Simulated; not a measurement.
## The self-interstitial Zn_i (4-fold void) in ZnS (F-43m) at charge +1

One charge state (+1) of a self-interstitial in ZnS (F-43m), run in a cell of 54 host atoms with 1 Zn put in.

Program: an electronic-structure code. Level of theory: plane-wave PAW DFT, r2SCAN; relaxation and single points of a defect supercell at fixed charge in a uniform background. Results are calculated unless marked as measured.

## (1) The structure

The cell holds 55 atoms: 28 Zn and 27 S. Its edges and angles: a = 11.435 Å, b = 11.435 Å, c = 11.435 Å, α = 60.0°, β = 60.0°, γ = 60.0°. It derives from ZnS (space group F-43m). Nearest the centre at fractional (0.083, 0.750, 0.750): Zn55 at 0.00 Å, Zn17 at 2.33 Å, Zn13 at 2.33 Å, Zn5 at 2.33 Å, Zn35 at 2.33 Å, S52 at 2.70 Å, S48 at 2.70 Å, S54 at 2.70 Å. The cell carries charge +1.

Screening for the image-charge correction: ε∞ = 6.09, ε0 = 9.21, computed on the host (DFPT, PBEsol, on the r2SCAN cell), and a cell off the functional's own equilibrium shifts the ionic part.

The cell's shortest repeat is 11.4 Å.

The run is spin-polarised, with the moment locked to 1 μB.

## (2) Relaxing the atoms, r2SCAN

Random displacements of about 0.05 Å break the site symmetry at the start, so that the relaxation can reach a distorted minimum if there is one. Forces are taken at one point at (¼, ¼, ¼). The cell holds 1 electron fewer than the neutral one, with a uniform background that keeps it neutral on the whole. The electron count is odd, so at least one spin is unpaired; this run locks the moment at 1 μB.

qp1_M1.relax/input.yaml reads:

```yaml
crystal:
  lattice:
    - [0.0, 8.08548368, 8.08548368]
    - [8.08548368, 0.0, 8.08548368]
    - [8.08548368, 8.08548368, 0.0]
  atoms:
    - { symbol: Zn, position: [0.0, 0.0, 0.0] }
    - { symbol: S, position: [0.25, 0.25, 0.25] }
    - { symbol: Zn, position: [0.0, 0.0, 0.33333333] }
    - { symbol: S, position: [0.25, 0.25, 0.58333333] }
    - { symbol: Zn, position: [0.0, 0.0, 0.66666667] }
    - { symbol: S, position: [0.25, 0.25, 0.91666667] }
    - { symbol: Zn, position: [0.0, 0.33333333, 0.0] }
    - { symbol: S, position: [0.25, 0.58333333, 0.25] }
    - { symbol: Zn, position: [0.0, 0.33333333, 0.33333333] }
    - { symbol: S, position: [0.25, 0.58333333, 0.58333333] }
    - { symbol: Zn, position: [0.0, 0.33333333, 0.66666667] }
    - { symbol: S, position: [0.25, 0.58333333, 0.91666667] }
    - { symbol: Zn, position: [0.0, 0.66666667, 0.0] }
    - { symbol: S, position: [0.25, 0.91666667, 0.25] }
    - { symbol: Zn, position: [0.0, 0.66666667, 0.33333333] }
    - { symbol: S, position: [0.25, 0.91666667, 0.58333333] }
    - { symbol: Zn, position: [0.0, 0.66666667, 0.66666667] }
    - { symbol: S, position: [0.25, 0.91666667, 0.91666667] }
    - { symbol: Zn, position: [0.33333333, 0.0, 0.0] }
    - { symbol: S, position: [0.58333333, 0.25, 0.25] }
    - { symbol: Zn, position: [0.33333333, 0.0, 0.33333333] }
    - { symbol: S, position: [0.58333333, 0.25, 0.58333333] }
    - { symbol: Zn, position: [0.33333333, 0.0, 0.66666667] }
    - { symbol: S, position: [0.58333333, 0.25, 0.91666667] }
    - { symbol: Zn, position: [0.33333333, 0.33333333, 0.0] }
    - { symbol: S, position: [0.58333333, 0.58333333, 0.25] }
    - { symbol: Zn, position: [0.33333333, 0.33333333, 0.33333333] }
    - { symbol: S, position: [0.58333333, 0.58333333, 0.58333333] }
    - { symbol: Zn, position: [0.33333333, 0.33333333, 0.66666667] }
    - { symbol: S, position: [0.58333333, 0.58333333, 0.91666667] }
    - { symbol: Zn, position: [0.33333333, 0.66666667, 0.0] }
    - { symbol: S, position: [0.58333333, 0.91666667, 0.25] }
    - { symbol: Zn, position: [0.33333333, 0.66666667, 0.33333333] }
    - { symbol: S, position: [0.58333333, 0.91666667, 0.58333333] }
    - { symbol: Zn, position: [0.33333333, 0.66666667, 0.66666667] }
    - { symbol: S, position: [0.58333333, 0.91666667, 0.91666667] }
    - { symbol: Zn, position: [0.66666667, 0.0, 0.0] }
    - { symbol: S, position: [0.91666667, 0.25, 0.25] }
    - { symbol: Zn, position: [0.66666667, 0.0, 0.33333333] }
    - { symbol: S, position: [0.91666667, 0.25, 0.58333333] }
    - { symbol: Zn, position: [0.66666667, 0.0, 0.66666667] }
    - { symbol: S, position: [0.91666667, 0.25, 0.91666667] }
    - { symbol: Zn, position: [0.66666667, 0.33333333, 0.0] }
    - { symbol: S, position: [0.91666667, 0.58333333, 0.25] }
    - { symbol: Zn, position: [0.66666667, 0.33333333, 0.33333333] }
    - { symbol: S, position: [0.91666667, 0.58333333, 0.58333333] }
    - { symbol: Zn, position: [0.66666667, 0.33333333, 0.66666667] }
    - { symbol: S, position: [0.91666667, 0.58333333, 0.91666667] }
    - { symbol: Zn, position: [0.66666667, 0.66666667, 0.0] }
    - { symbol: S, position: [0.91666667, 0.91666667, 0.25] }
    - { symbol: Zn, position: [0.66666667, 0.66666667, 0.33333333] }
    - { symbol: S, position: [0.91666667, 0.91666667, 0.58333333] }
    - { symbol: Zn, position: [0.66666667, 0.66666667, 0.66666667] }
    - { symbol: S, position: [0.91666667, 0.91666667, 0.91666667] }
    - { symbol: Zn, position: [0.083333, 0.75, 0.75] }
  host:
    repeats: [3, 3, 3]
    atoms:
      - { symbol: Zn, position: [0.0, 0.0, 0.0] }
      - { symbol: S, position: [0.75, 0.75, 0.75] }
total_charge: 1
basis:
  ecutwfc: 500
  xc_grid: 2
hamiltonian:
  xc: r2scan
  pseudopotentials: { kind: paw, paw: { folder: soft_1 } }
kpoints:
  mp_grid: { grid: [1, 1, 1], shift: [0.25, 0.25, 0.25] }
magnetization:
  spin_polarized: true
  initial_magnetization: 1
  spin_locking: { lock_magnetization: hard }
scf:
  occupations: { method: fixed }
  max_iter: 60
output:
  forces: true
  charged_corrections:
    epsilon: 6.09
    static_epsilon: 9.21
    defect_position: [0.083333, 0.75, 0.75]
relax:
  f_tol: 0.02
  max_steps: 80
  random_displacement: { amplitude: 0.05, seed: 4693 }
checkpoint:
  write: "../qp1_M1.relax.run"
  compress: false
  write_wavefunctions: true
  write_every: 100000
```

The run is started by

```bash
dft run input.yaml --threads 8 --pin off --max-ram 15073MiB --backend cpu --events-out ev --progress --plain --runs-dir out
```

Numbers of over 12 decimals in the logs are rounded to 6 here.

Log:

```text
[... repeated set-up lines and file paths are left out, and long positions are rounded to six places ...]
Warning: This run holds its total moment fixed (magnetization.spin_locking.lock_magnetization: hard) and mixes its density by anderson or broyden (scf.mixing.algorithm, typed or taken by auto). [...]
Engine: dft, aarch64-unknown-linux-gnu
Pseudopotentials: kind: paw
Pseudopotential: Zn, paw, valence charge 12, recommended cutoff 500 eV (meta_gga), soft_1/Zn.paw
Pseudopotential: S, paw, valence charge 6, recommended cutoff 500 eV (meta_gga), soft_1/S.paw
Functional definition: r2SCAN
  parameter k0 = 0.174
  parameter k1 = 0.065
  parameter a1 = 4.9479
  exchange = r2scan_x(k0 = k0, k1 = k1, a1 = a1)
  correlation = r2scan_c
Crystal: 55 atoms, lattice volume = 1057.178 Å³
Basis set: ecut = 500 eV, 26813 PW (Γ), exchange–correlation on 180×180×180 points (8 copies of the dense FFT grid, shifted against one another)
Bands: 304, of which v1, the nominal top of the filled ones, is band 249 counted from 1 (248 counted from 0)
Symmetry: 1 space group operations
k-points: 1
Non-local potential: Zn, projectors of the file, l = 0: 2, l = 1: 2, l = 2: 3, l = 3: 1
Non-local potential: S, projectors of the file, l = 0: 2, l = 1: 2, l = 2: 1
PAW form: soft (Blöchl's): semilocal exchange-correlation on the pseudo side does not see the compensation charge
PAW frozen core: Zn, regenerated for the run's functional (the file was generated under x = pbe(κ = 0.804, μ = 0.219515), c = pbe(β = 0.066725))
PAW frozen core: S, regenerated for the run's functional (the file was generated under x = pbe(κ = 0.804, μ = 0.219515), c = pbe(β = 0.066725))
PAW one-centre angular grid: Zn, 590 points (default); XC on 160 Gauss nodes
PAW one-centre angular grid: S, 302 points (default); XC on 160 Gauss nodes
Initial density: superposition of atomic densities (chi_scale 0.1, normalization cell, long waves kept (reshape's long-wave potential 0.16 eV rms))
Starting moments: Σ|m| = 1 μB on 55 of 55 sites
Initial wavefunctions: pseudopotential atomic-orbital guess
Functional: x = r2scan, c = r2scan; τ floored in thin density (d = 2e-4 eV/Å³)
SCF iter   1: F=—  HF=-117632.117916 eV  |F-HF|=—  |Δ(HF+E_count)|=         —  Δρ=3.13e-2 (↑2.96e-2 ↓3.13e-2)  dr2=2.16e1  dr2_τ=1.03e-1  dr2_m=4.05e-2  M=1.000 μB ∫|m|=1.026 μB  β_m=1.20  ethr=3.10e-3  ⟨swp⟩=5.0  Hψ=2270  notcnv=0  defer=106
preconditioner: auto → Resta (q_TF=auto, 2.406 Å⁻¹)  ε∞=5.4  [insulator: Δε(μ)=1.570 eV  Ē_g=12.094 eV  n_scr=258 (ndim 8)  ℏωp=25.5 eV  f_vac=0.000  ε∞_Penn≈5.4]
spin=Collinear: Resta preconditioning applied to the charge; magnetization (m = ρ↑ − ρ↓) channel mixes plain (no charge-response kernel on spin).
SCF iter   2: F=—  HF=-117629.389272 eV  |F-HF|=—  |Δ(HF+E_count)|=    2.73e0  Δρ=1.69e-2 (↑1.69e-2 ↓1.68e-2)  dr2=7.77e0  dr2_τ=1.38e-2  dr2_m=2.97e-3  M=1.000 μB ∫|m|=1.109 μB  β_m=1.20  ethr=3.10e-3  ⟨swp⟩=2.5  Hψ=1128  notcnv=0  defer=104  κ⁻¹=1.0e0(r=1)
SCF iter   3: F=—  HF=-117628.992413 eV  |F-HF|=—  |Δ(HF+E_count)|=   3.97e-1  Δρ=6.06e-3 (↑5.97e-3 ↓6.06e-3)  dr2=1.42e0  dr2_τ=3.39e-3  dr2_m=5.42e-3  M=1.000 μB ∫|m|=1.136 μB  β_m=1.20  ethr=1.56e-3  ⟨swp⟩=3.0  Hψ=955  notcnv=0  defer=107  κ⁻¹=2.7e-2(r=2)
SCF iter   4: F=—  HF=-117628.971001 eV  |F-HF|=—  |Δ(HF+E_count)|=   2.14e-2  Δρ=2.47e-3 (↑2.27e-3 ↓2.47e-3)  dr2=1.56e-1  dr2_τ=8.65e-4  dr2_m=9.60e-3  M=1.000 μB ∫|m|=1.117 μB  β_m=1.20  ethr=2.85e-4  ⟨swp⟩=2.5  Hψ=1112  notcnv=0  defer=107  κ⁻¹=1.2e-2(r=3)
SCF iter   5: F=—  HF=-117629.052556 eV  |F-HF|=—  |Δ(HF+E_count)|=   8.16e-2  Δρ=1.80e-3 (↑1.80e-3 ↓1.79e-3)  dr2=7.59e-2  dr2_τ=3.10e-4  dr2_m=6.31e-5  M=1.000 μB ∫|m|=1.115 μB  β_m=1.20  ethr=3.14e-5  ⟨swp⟩=3.5  Hψ=1008  notcnv=0  defer=107  κ⁻¹=1.5e-3(r=4)
SCF iter   6: F=—  HF=-117629.050732 eV  |F-HF|=—  |Δ(HF+E_count)|=   1.82e-3  Δρ=5.65e-4 (↑5.56e-4 ↓5.65e-4)  dr2=9.51e-3  dr2_τ=4.60e-5  dr2_m=8.19e-5  M=1.000 μB ∫|m|=1.117 μB  β_m=1.20  ethr=1.53e-5  ⟨swp⟩=3.0  Hψ=1007  notcnv=0  defer=107  κ⁻¹=6.8e-4(r=5)
SCF iter   7: F=—  HF=-117629.048034 eV  |F-HF|=—  |Δ(HF+E_count)|=   2.70e-3  Δρ=2.60e-4 (↑2.60e-4 ↓2.59e-4)  dr2=1.64e-3  dr2_τ=1.38e-5  dr2_m=1.01e-6  M=1.000 μB ∫|m|=1.118 μB  β_m=1.20  ethr=1.91e-6  ⟨swp⟩=2.0  Hψ=613  notcnv=0  defer=107  κ⁻¹=2.8e-5(r=6)
SCF iter   8: F=—  HF=-117629.051865 eV  |F-HF|=—  |Δ(HF+E_count)|=   3.83e-3  Δρ=1.29e-4 (↑1.19e-4 ↓1.29e-4)  dr2=3.79e-4  dr2_τ=1.36e-6  dr2_m=2.45e-6  M=1.000 μB ∫|m|=1.118 μB  β_m=1.20  ethr=3.31e-7  ⟨swp⟩=2.0  Hψ=1007  notcnv=0  defer=107  κ⁻¹=9.1e-6(r=7)
SCF iter   9: F=—  HF=-117629.052674 eV  |F-HF|=—  |Δ(HF+E_count)|=   8.08e-4  Δρ=1.34e-4 (↑1.34e-4 ↓1.31e-4)  dr2=4.67e-4  dr2_τ=1.01e-6  dr2_m=1.81e-7  M=1.000 μB ∫|m|=1.118 μB  β_m=1.20  ethr=7.62e-8  ⟨swp⟩=2.0  Hψ=999  notcnv=0  defer=107  κ⁻¹=1.3e-6(r=8)
SCF iter  10: F=—  HF=-117629.052419 eV  |F-HF|=—  |Δ(HF+E_count)|=   2.55e-4  Δρ=7.72e-5 (↑7.69e-5 ↓7.72e-5)  dr2=1.73e-4  dr2_τ=3.91e-7  dr2_m=9.43e-8  M=1.000 μB ∫|m|=1.118 μB  β_m=1.20  ethr=7.62e-8  ⟨swp⟩=2.0  Hψ=887  notcnv=0  defer=107  κ⁻¹=6.6e-7(r=8)
SCF iter  11: F=—  HF=-117629.052202 eV  |F-HF|=—  |Δ(HF+E_count)|=   2.17e-4  Δρ=2.72e-5 (↑2.53e-5 ↓2.72e-5)  dr2=9.82e-6  dr2_τ=5.52e-8  dr2_m=2.70e-8  M=1.000 μB ∫|m|=1.118 μB  β_m=1.20  ethr=3.48e-8  ⟨swp⟩=2.0  Hψ=945  notcnv=0  defer=107  κ⁻¹=5.2e-7(r=8)
SCF iter  12: F=-117629.052232 eV  HF=-117629.052227 eV  |F-HF|=5.23e-6  |Δ(HF+E_count)|=   2.52e-5  Δρ=1.28e-5 (↑1.28e-5 ↓1.07e-5)  dr2=1.77e-6  dr2_τ=1.93e-8  dr2_m=2.99e-8  M=1.000 μB ∫|m|=1.118 μB  ethr=1.97e-9  ⟨swp⟩=4.0  Hψ=2053  notcnv=0
SCF 1 converged in 12 iterations: F = -117629.052232 eV  dr2 = 1.77e-6
  greatest PAW one-centre occupation: 0.988 electrons in one spin orbital (limit 2), on the Zn atom at site 54 (counted from 0), in its partial waves of l = 2
relax step   1: F+E_penalty+E_count = -117629.05223203 eV  Δ(F+E_penalty+E_count) = +0.000e0 eV  max|allowed force component| = 1.642e0 eV/Å  Δτ_max = 0.0000 Å  (12 SCF iters, dr2 threshold 1.00e-5 eV, accepted)
[... the SCF cycles and remarks between the steps are left out from here to the last step ...]
relax step   2: F+E_penalty+E_count = -117630.02932279 eV  Δ(F+E_penalty+E_count) = -9.771e-1 eV  max|allowed force component| = 9.096e-1 eV/Å  Δτ_max = 0.0835 Å  (8 SCF iters, dr2 threshold 1.00e-4 eV, accepted)
relax step   3: F+E_penalty+E_count = -117630.40748061 eV  Δ(F+E_penalty+E_count) = -3.782e-1 eV  max|allowed force component| = 8.889e-2 eV/Å  Δτ_max = 0.1508 Å  (8 SCF iters, dr2 threshold 5.17e-5 eV, accepted)
[...]
SCF iter   4: F=—  HF=-117630.416176 eV  |F-HF|=—  |Δ(HF+E_count)|=   2.35e-4  Δρ=6.50e-5 (↑5.41e-5 ↓6.50e-5)  dr2=1.19e-4  dr2_τ=5.18e-7  dr2_m=4.18e-6  M=1.000 μB ∫|m|=1.128 μB  β_m=1.20  ethr=2.31e-7  ⟨swp⟩=2.5  Hψ=982  notcnv=0  defer=107  κ⁻¹=3.2e-3(r=3)
SCF iter   5: F=—  HF=-117630.416226 eV  |F-HF|=—  |Δ(HF+E_count)|=   5.02e-5  Δρ=2.77e-5 (↑2.77e-5 ↓2.56e-5)  dr2=3.58e-5  dr2_τ=6.89e-8  dr2_m=5.23e-7  M=1.000 μB ∫|m|=1.128 μB  β_m=1.20  ethr=2.38e-8  ⟨swp⟩=2.5  Hψ=975  notcnv=0  defer=102  κ⁻¹=1.4e-3(r=4)
SCF iter   6: F=—  HF=-117630.416879 eV  |F-HF|=—  |Δ(HF+E_count)|=   6.54e-4  Δρ=1.77e-5 (↑1.77e-5 ↓1.44e-5)  dr2=1.30e-5  dr2_τ=3.45e-8  dr2_m=2.28e-7  M=1.000 μB ∫|m|=1.128 μB  β_m=1.20  ethr=7.21e-9  ⟨swp⟩=2.0  Hψ=918  notcnv=0  defer=100  κ⁻¹=2.8e-4(r=5)
SCF iter   7: F=—  HF=-117630.416884 eV  |F-HF|=—  |Δ(HF+E_count)|=   4.20e-6  Δρ=4.67e-6 (↑4.67e-6 ↓4.53e-6)  dr2=8.99e-7  dr2_τ=6.84e-9  dr2_m=5.56e-8  M=1.000 μB ∫|m|=1.128 μB  β_m=1.20  ethr=2.61e-9  ⟨swp⟩=2.0  Hψ=1004  notcnv=0  defer=100  κ⁻¹=5.5e-5(r=6)
SCF iter   8: F=—  HF=-117630.416884 eV  |F-HF|=—  |Δ(HF+E_count)|=   4.12e-7  Δρ=2.87e-6 (↑2.85e-6 ↓2.87e-6)  dr2=3.96e-7  dr2_τ=2.00e-9  dr2_m=1.07e-9  M=1.000 μB ∫|m|=1.128 μB  β_m=1.20  ethr=1.81e-10  ⟨swp⟩=3.0  Hψ=1223  notcnv=0  defer=100  κ⁻¹=8.4e-6(r=7)
SCF iter   9: F=—  HF=-117630.416884 eV  |F-HF|=—  |Δ(HF+E_count)|=   2.68e-7  Δρ=1.39e-6 (↑1.38e-6 ↓1.39e-6)  dr2=8.26e-8  dr2_τ=3.97e-10  dr2_m=1.06e-9  M=1.000 μB ∫|m|=1.128 μB  β_m=1.20  ethr=2.01e-11  ⟨swp⟩=3.0  Hψ=2470  notcnv=0  κ⁻¹=2.6e-6(r=8)
SCF iter  10: F=-117630.416884 eV  HF=-117630.416884 eV  |F-HF|=5.97e-9  |Δ(HF+E_count)|=   6.43e-8  Δρ=8.39e-7 (↑8.39e-7 ↓7.25e-7)  dr2=2.80e-8  dr2_τ=8.54e-11  dr2_m=2.64e-10  M=1.000 μB ∫|m|=1.128 μB  ethr=1.66e-11  ⟨swp⟩=4.0  Hψ=1612  notcnv=0
SCF 8 converged in 10 iterations: F = -117630.416884 eV  dr2 = 2.80e-8
relax step   8: F+E_penalty+E_count = -117630.41688442 eV  Δ(F+E_penalty+E_count) = -9.622e-4 eV  max|allowed force component| = 1.197e-2 eV/Å  Δτ_max = 0.0289 Å  (10 SCF iters, accepted)
NSCF: frozen V_eff on 1 k-points
the band table was solved once a step of the walk had ended and its energy, with any forces and stress, was formed, with the checks that follow a solve (2637 applications of the Hamiltonian). They found nothing against the state; [...]
iter 1 solved again at ethr=5.65e-12 eV; its pass at ethr=3.10e-3 eV (dr2=2.81e-8 eV) is discarded
SCF iter   1: F=—  HF=-117630.416884 eV  |F-HF|=—  |Δ(HF+E_count)|=         —  Δρ=8.40e-7 (↑8.40e-7 ↓7.26e-7)  dr2=2.80e-8  dr2_τ=8.53e-11  dr2_m=2.64e-10  M=1.000 μB ∫|m|=1.128 μB  β_m=1.20  ethr=5.65e-12  ⟨swp⟩=1.0  Hψ=1690  notcnv=0
SCF iter   2: F=-117630.416884 eV  HF=-117630.416884 eV  |F-HF|=3.55e-9  |Δ(HF+E_count)|=   4.69e-9  Δρ=6.28e-7 (↑6.28e-7 ↓6.00e-7)  dr2=1.83e-8  dr2_τ=4.28e-11  dr2_m=1.72e-11  M=1.000 μB ∫|m|=1.128 μB  ethr=5.64e-12  ⟨swp⟩=3.0  Hψ=1474  notcnv=0
SCF 9 converged in 2 iterations: F = -117630.416884 eV  dr2 = 1.83e-8
NSCF: frozen V_eff on 1 k-points
the band table was solved once a step of the walk had ended and its energy, with any forces and stress, was formed, with the checks that follow a solve (1832 applications of the Hamiltonian). They found nothing against the state; [...]
SCF converged after 2 iterations
Stability not checked: this state was not tested for a lower state beside it, because the mixer in use, unlike msr1, does not test its closes by its own steps (another_mixer; see scf.mixing.algorithm and scf.lower_state_search)
Magnetization: 1.0000 μB (249.0000 up, 248.0000 down)
Absolute magnetization: 1.1476 μB (∫|ρ↑−ρ↓|, with the PAW one-centre terms)
Spin contamination: 0.0025 ħ² per cell (⟨S²⟩ above its minimum at these occupations)
Per-site moments (μB) at R_I (Å): [(0.0034458, 0.959270), (0.0018848, 0.956980), (0.00452009, 0.955418), [... 52 left out ...]
Free energy (F): -117630.416884 eV
Harris-Foulkes:  -117630.416884 eV  (|F-HF|=3.55e-9)
Internal energy: -117630.416884 eV  (E = F + TS)
E sigma→0 (E₀):  -117630.416884 eV
Fermi energy:    7.628185 (↑ 7.628185, ↓ 5.754398) eV
--- Per-component energies (eV) ---
  E_band       = 52.559217
  E_kinetic    = 6950.735874
  E_local      = -63407.736045  (includes V_loc(G=0)·N_el)
  E_nonlocal   = 24062.572451
  E_hartree    = 24291.565330
  E_xc         = -4221.580652
  E_vxc        = -3836.818152  (∫ρ·V_xc dr)
  E_paw        = -70314.228639  (= ΣΔE_a)
  E_vpaw       = -12485.242743  (= ΣTr[D̂ρ^β])
  E_aug_tail   = 0.001965  (compensation charges beyond the density's cutoff)
  E_vtau       = 185.917593  (kinetic-family band-sum trace: ∫τ·v_τ [+ j·A + Jᵃ·Aᵃ] dr)
  E_ewald      = -34983.670195
  E_core_change = -8.076974  (= ΣΔE_core)
  E_smearing   = -0.000000  (= −TS)
  E_closure    = 0.000000  (closes the sum)
  E_deformation_potential = 12.137880  (in the stress; not in F)
  Σ components = -117630.416884   (vs F -117630.416884, Δ=0.00e0)
--- Forces (eV/Å), atoms counted from 1 ---
  atom   1  Zn     0.00069288    -0.00048278     0.00016407
  atom   2  S     -0.00107700     0.00017840    -0.00055267
  [... 2 atoms left out ...]
  atom   5  Zn    -0.00013463     0.00008738    -0.00072447
  [... 4 atoms left out ...]
  atom  10  S      0.00669252     0.00264560     0.00068838
  [... 2 atoms left out ...]
  atom  13  Zn    -0.00080814    -0.00198556     0.00113872
  [... 2 atoms left out ...]
  atom  16  S     -0.00346205    -0.00053611    -0.00694538
  atom  17  Zn     0.01017697     0.01198187     0.00947637
  [... 17 atoms left out ...]
  atom  35  Zn     0.00006167    -0.00185497    -0.00068136
  [... 12 atoms left out ...]
  atom  48  S      0.00127245     0.00195619     0.00268952
  [... 3 atoms left out ...]
  atom  52  S      0.00257831     0.00569979     0.00046239
  [... 1 atom left out ...]
  atom  54  S     -0.00396548    -0.00069975    -0.00509202
  atom  55  Zn    -0.00486233    -0.00801210    -0.00159505
  max |Σ_I F_I| component: 1.71e-4 eV/Å
--- Charged-cell corrections in eV (Makov–Payne, q = +1.000 e, ε = 9.210) ---
  F (periodic)     = -117630.416884  (uncorrected; the corrections below are reported, never added to it)
  E_corr1          = +0.221642  (monopole, q²α_M/2εL)
  F Makov-Payne    = -117630.195242  (F + E_corr1; no measured alignment; for a localised charge, not one spread in a band: unchecked)
  no potential alignment in this run, which stands beside a crystal: run the host's input off dft write-host-input, and read the two finished runs by dft place-levels (neither reads a slab, a wire or a sheet, whose cell leaves a vacuum)
--- Band table (eV) ---
  k-point 0 ↑: bands = ["-7.9418", "-7.5324", "-7.3734", "-7.3353", [... 296 left out ...] "12.9154", "12.9504", "13.1129", "13.1143"]
  k-point 0 ↓: bands = ["-7.9134", "-7.5074", "-7.3476", "-7.3079", [... 296 left out ...] "12.9611", "12.9649", "13.1255", "13.1270"]
--- Relaxed structure (8 steps of the walk, 7 accepted, 0 SCFs on fresh bases) ---
  F+E_penalty+E_count = -117630.41688442 eV   max|allowed force component| = 1.197e-2 eV/Å
  atoms:
    - { symbol: Zn, position: [0.000563, 0.000266, 0.000452] }
    - { symbol: S, position: [0.250383, 0.249821, 0.249909] }
    [... 2 atoms left out ...]
    - { symbol: Zn, position: [-0.009772, 0.021369, 0.656507] }
    [... 4 atoms left out ...]
    - { symbol: S, position: [0.255309, 0.580410, 0.580308] }
    [... 2 atoms left out ...]
    - { symbol: Zn, position: [-0.011009, 0.656114, 0.023921] }
    [... 2 atoms left out ...]
    - { symbol: S, position: [0.250762, 0.917305, 0.581894] }
    - { symbol: Zn, position: [-0.001830, 0.665297, 0.664504] }
    [... 17 atoms left out ...]
    - { symbol: Zn, position: [0.355494, 0.656880, 0.656072] }
    [... 12 atoms left out ...]
    - { symbol: S, position: [0.913738, 0.580604, 0.922162] }
    [... 3 atoms left out ...]
    - { symbol: S, position: [0.913461, 0.922102, 0.580210] }
    [... 1 atom left out ...]
    - { symbol: S, position: [0.915195, 0.916962, 0.917760] }
    - { symbol: Zn, position: [0.088923, 0.754508, 0.757792] }
```

Elapsed: 4.2 min, on 8 threads of Arm Neoverse V2, shared host; peak memory 5.1 GiB.

[end of part 1 of 2]

[Logs are printed without paths, hosts, clocks, repeated set-up lines and the standing remarks that a program may print on its own settings, such as how far it seeks lower states.]

[Hosts, paths, dates, database ids (printed as entryN), source tags and the programs' standing remarks are cut or masked in the printed files.]

[A defect's name tells the site on which it was built; relaxed atoms can leave that site.]

[For some hosts the program warned that the k-mesh of the response run may be too coarse for force constants and the static dielectric constant; such warnings are not shown here.]
